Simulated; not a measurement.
**Formation energy and levels of the vacancy V_O (site 1) in K2MoO4 (C2/m)**

Charge states of V_O (site 1) in K2MoO4 (C2/m), set against the band edges. Model: a cell of 56 host atoms with 1 O taken out.

Program: an electronic-structure code. Level of theory: place-levels on PBEsol runs: charge-transition levels and formation energies with image-charge correction and potential alignment at the atomic sites. Results are calculated unless marked as measured.

Most raw output is cut from this account.

## 1. The structure

The cell holds 55 atoms: 16 K, 8 Mo and 31 O. Cell: a = 9.638 Å, b = 11.282 Å, c = 13.703 Å, α = 44.1°, β = 91.4°, γ = 81.4°. It derives from K2MoO4 (space group C2/m). Nearest the centre at fractional (0.347, 0.728, 0.414): Mo23 at 1.77 Å, K9 at 2.75 Å, K1 at 2.76 Å, O54 at 2.87 Å, K5 at 2.87 Å, O35 at 2.89 Å, O42 at 2.90 Å, K14 at 2.91 Å.

The host's dielectric constants go in as inputs: (2.71, 2.75, 2.72) for the electrons alone, principal values (5.40, 6.49, 13.84) with the ions, from a response run on this crystal (DFPT, PBEsol) at that run's own cell.

The cell's shortest repeat is 9.6 Å.

## 2. What was run first

A transition level is the Fermi level at which two charge states cost the same, so each charge needs its own total energy, at its own relaxed structure.

Each atom starts 0.05 Å or so off its site in a random direction. Forces are taken at one point at (¼, ¼, ¼). The cell holds 1 electron more than the neutral one, with a uniform background that keeps it neutral on the whole. The electron count is odd, so at least one spin is unpaired; this run locks the moment at 1 μB.

The sampling was tested on the host first: at the k-points planned (1x1x1 shifted 0.25 0.25 0.25) its energy lies 0.000 eV an atom from the dense-mesh value, under the bound of 0.02 eV set for this test; that bounds the host's error, not the defect's.

One of the inputs; charge, spin and start change from state to state.

The input, qm1_M1.relax/input.yaml:

```yaml
crystal:
  lattice:
    - [-3.24276049, 6.0559037, 6.76040207]
    - [9.04886798, 0.0, 6.73828767]
    - [12.29162847, 6.0559037, -0.0221144]
  atoms:
    - { symbol: K, position: [0.13761593, 0.62723073, 0.36238407] }
    - { symbol: K, position: [0.13761593, 0.62723073, 0.86238407] }
[... 2 atom lines left out ...]
    - { symbol: K, position: [0.36238407, 0.87276927, 0.13761593] }
    - { symbol: K, position: [0.36238407, 0.87276927, 0.63761593] }
[... 2 atom lines left out ...]
    - { symbol: K, position: [0.20372179, 0.04731594, 0.29627821] }
[... 4 atom lines left out ...]
    - { symbol: K, position: [0.29627821, 0.45268406, 0.70372179] }
[... 3 atom lines left out ...]
    - { symbol: Mo, position: [0.47504714, 0.29941831, 0.52495286] }
[... 1 atom line left out ...]
    - { symbol: Mo, position: [0.97504714, 0.79941831, 0.52495286] }
[... 2 atom lines left out ...]
    - { symbol: Mo, position: [0.52495286, 0.70058169, 0.47504714] }
[... 1 atom line left out ...]
    - { symbol: O, position: [0.41436176, 0.51096924, 0.34694589] }
    - { symbol: O, position: [0.41436176, 0.51096924, 0.84694589] }
[... 5 atom lines left out ...]
    - { symbol: O, position: [0.08563824, 0.98903076, 0.15305411] }
[... 2 atom lines left out ...]
    - { symbol: O, position: [0.58563824, 0.48903076, 0.65305411] }
[... 1 atom line left out ...]
    - { symbol: O, position: [0.15305411, 0.77227689, 0.58563824] }
[... 1 atom line left out ...]
    - { symbol: O, position: [0.65305411, 0.27227689, 0.58563824] }
[... 2 atom lines left out ...]
    - { symbol: O, position: [0.63656592, 0.72467252, 0.36343408] }
[... 1 atom line left out ...]
    - { symbol: O, position: [0.36343408, 0.27532748, 0.13656592] }
    - { symbol: O, position: [0.36343408, 0.27532748, 0.63656592] }
[... 2 atom lines left out ...]
    - { symbol: O, position: [0.47534799, 0.14239928, 0.02465201] }
[... 2 atom lines left out ...]
    - { symbol: O, position: [0.97534799, 0.64239928, 0.52465201] }
[... 2 atom lines left out ...]
    - { symbol: O, position: [0.52465201, 0.85760072, 0.47534799] }
    - { symbol: O, position: [0.52465201, 0.85760072, 0.97534799] }
  host:
    repeats: [1, 1, 1]
    atoms:
      - { symbol: K, position: [0.13761593, 0.62723073, 0.36238407] }
      - { symbol: K, position: [0.13761593, 0.62723073, 0.86238407] }
      # ... 54 more atoms of the perfect host
total_charge: -1
basis:
  ecutwfc: 420
  xc_grid: 2
hamiltonian:
  xc: pbesol
kpoints:
  mp_grid: { grid: [1, 1, 1], shift: [0.25, 0.25, 0.25] }
magnetization:
  spin_polarized: true
  initial_magnetization: 1
  spin_locking: { lock_magnetization: hard }
scf:
  occupations: { method: fixed }
  max_iter: 60
output:
  forces: true
  charged_corrections:
    epsilon: [2.71, 2.75, 2.72]
    static_epsilon: [[6.43, 0.0, -0.24], [0.0, 13.84, 0.0], [-0.24, 0.0, 5.46]]
    defect_position: [0.346946, 0.727723, 0.414362]
relax:
  f_tol: 0.02
  max_steps: 80
  random_displacement: { amplitude: 0.05, seed: 5924 }
checkpoint:
  write: "../qm1_M1.relax.run"
  compress: false
  write_wavefunctions: true
  write_every: 100000
```

Command:

```sh
dft run input.yaml --threads 4 --pin off --max-ram 7536MiB --backend cpu --events-out ev --progress --plain --runs-dir out
```

The relaxed structure is kept and the sampling changed to a 2×2×2 shifted mesh.

The run of this state that the levels use, under PBEsol:

The input, qm1_M1.point/input.yaml:

```yaml
crystal:
  checkpoint: "../qm1_M1.relax.run"
  host: checkpoint
total_charge: -1
basis:
  ecutwfc: 420
  xc_grid: 2
hamiltonian:
  xc: pbesol
kpoints:
  mp_grid: { grid: [2, 2, 2], shift: [0.5, 0.5, 0.5] }
magnetization:
  spin_polarized: true
  initial_magnetization: 1
  spin_locking: { lock_magnetization: hard }
scf:
  occupations: { method: fermi_dirac, width: 0.01 }
  max_iter: 60
output:
  forces: true
  eigenvalues: true
  charged_corrections:
    epsilon: [2.71, 2.75, 2.72]
    static_epsilon: [[6.43, 0.0, -0.24], [0.0, 13.84, 0.0], [-0.24, 0.0, 5.46]]
    defect_position: [0.346946, 0.727723, 0.414362]
  eigenstates: { localisation: true }
  populations: true
  efg: {}
checkpoint:
  read: "../qm1_M1.relax.run"
  write: "../qm1_M1.point.run"
  compress: false
  write_wavefunctions: false
  write_every: 100000
```

Relaxations under PBEsol at one point at (¼, ¼, ¼); times on 4 threads of Arm Neoverse V2, shared host:

| charge | moment (μB) | occupations | outcome | steps | largest displacement against the far atoms (Å) | time |
| --- | --- | --- | --- | --- | --- | --- |
| −1 | 1 | fixed | converged | 11 | 0.41 | 6.2 min |
| 0 | 0 | fixed | converged | 6 | 0.40 | 65 s |
| +1 | 1 | fixed | converged | 21 | 1.71 | 7.4 min |
| +2 | 0 | fixed | not converged | - | - | 37 s |
| +2 | 0 | fermi-dirac | converged | 16 | 1.59 | 2.9 min |
| +2 | 2 | fixed | not converged | 1 | - | 2.1 min |
| +2 | 2 | fermi-dirac | converged | 23 | 1.82 | 20 min |

Single points under PBEsol at a 2×2×2 shifted mesh; times on 4 threads of Arm Neoverse V2, shared host:

| charge | moment (μB) | occupations | outcome | time |
| --- | --- | --- | --- | --- |
| −1 | 1 | fermi-dirac | converged | 3 min |
| 0 | 0 | fermi-dirac | converged | 68 s |
| +1 | 1 | fermi-dirac | converged | 2.6 min |
| +2 | 0 | fermi-dirac | converged | 64 s |
| +2 | 2 | fermi-dirac | converged | 3.6 min |

Distances (Å) from the ideal centre to the nearest atoms after relaxation with PBEsol:

| charge | moment (μB) | 1. | 2. | 3. | 4. | 5. | 6. |
| --- | --- | --- | --- | --- | --- | --- | --- |
| −1 | 1 | Mo 2.02 | O 2.73 | K 2.75 | O 2.75 | K 2.85 | K 2.86 |
| 0 | 0 | Mo 1.99 | O 2.70 | O 2.72 | K 2.80 | K 2.88 | O 2.89 |
| +1 | 1 | O 1.59 | Mo 1.74 | O 2.48 | K 2.74 | O 2.79 | K 3.02 |
| +2 | 0 | O 1.69 | Mo 1.80 | O 1.82 | K 2.85 | O 2.89 | K 3.09 |
| +2 | 2 | O 1.50 | Mo 1.75 | O 2.50 | K 2.70 | O 2.83 | K 3.02 |

## 3. Placing the levels, PBEsol

A charged cell interacts with its images and the background, and its potential has another zero than the host's. place-levels removes the first by a point-charge model, screened by the static dielectric constant since the ions have relaxed around the charge, and the second by comparing potentials at atoms far from the defect.

The host is a run of the defect-free crystal in the same cutoffs, grids and k-points, so that basis and sampling errors cancel in part in the differences. Its band edges come from a run of the primitive cell that searches the zone for them. The host is run in a cell of 28 atoms on a matching mesh. Chemical potentials are energies per atom of O (O2 molecule), run with the same functional and cutoff.

The input, levels.point.yaml:

```yaml
host:
  run: host.point.run
  levels_from: { run: edges.point.run }
states: [qm1_M1.point.run, q0.point.run, qp1_M1.point.run, qp2.point.run, qp2_M2.point.run]
geometry_from:
  qm1_M1.point.run: qm1_M1.relax.run
  q0.point.run: q0.relax.run
  qp1_M1.point.run: qp1_M1.relax.run
  qp2.point.run: qp2.relax_smeared.run
  qp2_M2.point.run: qp2_M2.relax_smeared.run
  host.point.run: host.relax.run
chemical_potentials:
  O:
    energy: -558.282649
    dataset: "<sha256 of the dataset>"
epsilon: [2.71, 2.75, 2.72]
static_epsilon:
  - [6.43, 0.0, -0.24]
  - [0.0, 13.84, 0.0]
  - [-0.24, 0.0, 5.46]
vertical:
  - { from: qm1_M1.point.run, to: qm1_M1.point_neutral.run }
  - { from: qp1_M1.point.run, to: qp1_M1.point_neutral.run }
  - { from: qp2.point.run, to: qp2.point_neutral.run }
  - { from: qp2_M2.point.run, to: qp2_M2.point_neutral.run }
```

Command:

```sh
dft place-levels levels.point.yaml -- --threads 4 --pin off --max-ram 7536MiB
```

Elapsed: 0.52 s, on 4 threads of Arm Neoverse V2, shared host.

Under PBEsol the gap is 4.33 eV, (+2/+1) 2.36, (+1/0) 2.45, (0/−1) 4.33 (with band filling) eV.

Levels between the charges placed, in eV above the valence top:

|  | gap (eV) | (+2/+1) | (+1/0) | (0/−1) |
| --- | --- | --- | --- | --- |
| PBEsol | 4.33 | 2.36 | 2.45 | 4.33 |

Corrections by state:

| charge | moment (μB) | image terms and alignment (eV) | band filling (eV) | ε used | over the lowest of its charge, as the program ranks them, band filling apart (eV) |
| --- | --- | --- | --- | --- | --- |
| +2 | 0.0 | 0.878 | - | principal values (5.40, 6.49, 13.84) | 0.000 |
| +1 | 1.0 | 0.161 | - | principal values (5.40, 6.49, 13.84) | 0.000 |
| 0 | 0.0 | 0.000 | - | - | 0.000 |
| −1 | 1.0 | 0.295 | -0.134 | principal values (5.40, 6.49, 13.84) | 0.000 |
| +2 | 2.0 | 0.492 | - | principal values (5.40, 6.49, 13.84) | 2.842 |

The charged structures listed were also run neutral, and place-levels reads from each pair, by the potential or the spins, how wide the charge is by which they differ; that can be the carrier of either run.

| charge | rms radius (Å) | spread where it is widest against the cell (Å) | wide from (Å) | reading |
| --- | --- | --- | --- | --- |
| +2 | 3.4 | 2.15 | 1.32 | wide |
| +1 | 1.8 | 1.17 | 1.32 | narrow |
| −1 | 3.1 | 1.72 | 1.32 | wide |

The neutral runs of these pairs need not share the spin of the lowest neutral state, and very wide values only mean spread over the cell.

From the program's caveats on the states, each cut to its opening words:

- charge +2: it parts from the run at its places by a charge that spreads by about 2.1 Å along one vector (1.3 Å or more is wide), by its potential at epsilon [2.71, 2.75, [...]
- charge +2, +1 (1 μB), +2 (2 μB): its alignment with the host at atomic sites is doubtful: a part of the defect, O at [0.4144, 0.5110, 0.3469], stands 3.17 Å off the defect's place or the [...]
- charge +2: its alignment with the host at atomic sites is doubtful: the mean over the far sites moves by +0.0949 eV from their farther parts to their nearer, more than [...]
- charge +2: its displacements don't fall off away from the defect: farther atoms stand 0.078 Å off the host's places
- charge +1 (1 μB): its displacements don't fall off away from the defect: farther atoms stand 0.09 Å off the host's places
- charge 0: its displacements don't fall off away from the defect: farther atoms stand 0.075 Å off the host's places
- charge −1 (1 μB): it parts from the run at its places by a charge that spreads by about 1.7 Å along one vector (1.3 Å or more is wide), by its potential at epsilon [2.71, 2.75, [...]
- charge −1 (1 μB): a band-filling correction moves a carrier to the host's band edge, which changes its energy by -0.134 eV
- charge −1 (1 μB): its displacements don't fall off away from the defect: farther atoms stand 0.065 Å off the host's places
- charge +2 (2 μB): it parts from the run at its places by a charge that spreads by about 2.5 Å along one vector (1.3 Å or more is wide), by its potential at epsilon [2.71, 2.75, [...]
- charge +2 (2 μB): its alignment with the host at atomic sites is doubtful: the mean over the far sites moves by +0.1114 eV from their farther parts to their nearer, more than [...]
- charge +2 (2 μB): its displacements don't fall off away from the defect: farther atoms stand 0.143 Å off the host's places
- charge +2 (2 μB): its moments are held at its close (magnetization.spin_locking), by a field of 1.479 eV a Bohr magneton, and its energy and levels are of the state that this [...]

Chemical potentials of the elements' reference phases, run alike. Formation energy by charge state (elemental references; gap 4.33 eV):

| charge | at valence top (eV) | at conduction bottom (eV) | correction included (eV) |
| --- | --- | --- | --- |
| +2 | 0.07 | 8.73 | 0.88 |
| +1 | 2.43 | 6.76 | 0.16 |
| 0 | 4.88 | 4.88 | 0.00 |
| −1 | 9.21 | 4.88 | 0.16 |

Fermi level (eV), lowest formation energy (eV) and a bar:
```
     0.00       0.07 
     0.39       0.86 #####
     0.79       1.64 ##########
     1.18       2.43 ###############
     1.57       3.21 ####################
     1.97       4.00 ########################
     2.36       4.79 #############################
     2.76       4.88 ##############################
     3.15       4.88 ##############################
     3.54       4.88 ##############################
     3.93       4.88 ##############################
     4.33       4.88 ##############################
```

## 4. Placing the levels, r2SCAN

r2SCAN on the same structure is run to see how far the result rests on the functional, though not on the errors that semilocal functionals share; the sampling changes too, to one point at (¼, ¼, ¼), so differences hold both changes.

The input, qm1_M1.r2scan/input.yaml:

```yaml
crystal:
  checkpoint: "../qm1_M1.relax.run"
  host: checkpoint
total_charge: -1
basis:
  ecutwfc: 500
  xc_grid: 2
hamiltonian:
  xc: r2scan
kpoints:
  mp_grid: { grid: [1, 1, 1], shift: [0.25, 0.25, 0.25] }
magnetization:
  spin_polarized: true
  initial_magnetization: 1
  spin_locking: { lock_magnetization: hard }
scf:
  occupations: { method: fermi_dirac, width: 0.01 }
  max_iter: 60
output:
  forces: true
  eigenvalues: true
  charged_corrections:
    epsilon: [2.71, 2.75, 2.72]
    static_epsilon: [[6.43, 0.0, -0.24], [0.0, 13.84, 0.0], [-0.24, 0.0, 5.46]]
    defect_position: [0.346946, 0.727723, 0.414362]
checkpoint:
  write: "../qm1_M1.r2scan.run"
  compress: false
  write_wavefunctions: false
  write_every: 100000
```

Wall time 2.6 min (4 threads); peak memory 4.1 GiB.

The input, levels.r2scan.yaml:

```yaml
host:
  run: host.r2scan.run
  levels_from: { run: edges.r2scan.run }
states: [qm1_M1.r2scan.run, q0.r2scan.run, qp1_M1.r2scan.run, qp2.r2scan.run, qp2_M2.r2scan.run]
geometry_from:
  qm1_M1.r2scan.run: qm1_M1.relax.run
  q0.r2scan.run: q0.relax.run
  qp1_M1.r2scan.run: qp1_M1.relax.run
  qp2.r2scan.run: qp2.relax_smeared.run
  qp2_M2.r2scan.run: qp2_M2.relax_smeared.run
  host.r2scan.run: host.relax.run
chemical_potentials:
  O:
    energy: -565.983079
    dataset: "<sha256 of the dataset>"
```

Command:

```sh
dft place-levels levels.r2scan.yaml -- --threads 4 --pin off --max-ram 7536MiB
```

Run time: 0.28 s. Hardware: 4 threads.

Under r2SCAN the gap is 4.76 eV, (+2/+1) 2.44, (+1/0) 2.66, (0/−1) 4.76 (with band filling) eV; the stage before (PBEsol, at other k-points) gave a gap of 4.33 eV and levels within 0.43 eV of these.

## 5. A changed set-up

In this try the input is made faulty on purpose, to show what that does.

Another version of the file is tried.

levels.try0.yaml is levels.point.yaml with these lines changed:

```diff
-  run: host.point.run
+  run: qm1_M1.point.run
```

Command:

```sh
dft place-levels levels.try0.yaml -- --threads 4 --pin off --max-ram 7536MiB
```

Elapsed: 0.01 s, on 4 threads of Arm Neoverse V2, shared host.

The change: a defect cell named as host.

No levels were formed: the file was rejected.

## 6. What a wrong or other choice does

levels.try1.yaml is levels.point.yaml with these lines changed:

```diff
-  O:
-    energy: -558.282649
-    dataset: "<sha256 of the dataset>"
+  O: -558.282649
```

Command:

```sh
dft place-levels levels.try1.yaml -- --threads 4 --pin off --max-ram 7536MiB
```

Run time: 0.01 s. Hardware: 4 threads of Arm Neoverse V2, shared host.

The change: chemical potentials as bare numbers.

The command refused this file.

## 7. Cost and result

Levels between neighbouring charges, in eV above each run's own valence top:

|  | gap (eV) | (+2/+1) | (+1/0) | (0/−1) | CPU time a state at this stage (restarts are quicker than cold starts) |
| --- | --- | --- | --- | --- | --- |
| PBEsol, 2×2×2 shifted mesh | 4.33 | 2.36 | 2.45 | 4.33 | 8.6 min |
| r2SCAN on PBEsol structures, (¼, ¼, ¼) | 4.76 | 2.44 | 2.66 | 4.76 | 6.2 min |

## 8. What came out

| Item | Value |
| --- | --- |
| gap of the host | 4.33 eV (PBEsol) |
| level (plus 2/plus 1) | 2.36 eV above the valence top |
| level (plus 1/0) | 2.45 eV above the valence top |
| level (0/minus 1) | 4.33 eV above the valence top, at the conduction bottom (4.46 eV above the valence top without the band-filling term) |
| lowest of the charges placed, just above the valence top (0.02 eV) | +2 |
| lowest of the charges placed, just below the conduction bottom (0.02 eV) | 0 |
| lowest formation energy at mid-gap of the charges run, elemental references | 4.40 eV |

**Reading.** Of the charges placed (−1, 0, +1 and +2), the lowest changes at 2.36 eV (+2/+1) and 2.45 eV (+1/0) above the valence top, in a gap of 4.33 eV. Charges above +2 were not placed, so these runs say nothing of levels that involve them. States placed: +2 at 0 μB and 2 μB; +1 at 1 μB; 0 at 0 μB; −1 at 1 μB. Other spin states or structures, where not listed, weren't placed. The program finds carriers beyond a band edge of the host and adds a band-filling term at charge −1 (-0.13 eV); steps to such a charge show no bound level, and a defect level inside a band would be read the same way. The program doubts the alignment of potentials for at least one state, a sign that the cell is small. Limits: PBEsol makes the gap too small and tends to spread out bound carriers; where a gas molecule sets a chemical potential or the host's formation energy, its binding is uncorrected; force components of up to 0.13 eV/Å remain in a run at the final settings.

[Logs are printed without paths, hosts, clocks, repeated set-up lines and the standing remarks that a program may print on its own settings, such as how far it seeks lower states.]

[Hosts, paths, dates, database ids (printed as entryN), source tags and the programs' standing remarks are cut or masked in the printed files.]

[Where a table of states has a column of steps, it counts the stored structures, which are thinned; the runs took as many ionic steps or more.]

[A defect's name tells the site on which it was built; relaxed atoms can leave that site.]

[For some hosts the program warned that the k-mesh of the response run may be too coarse for force constants and the static dielectric constant; such warnings are not shown here.]
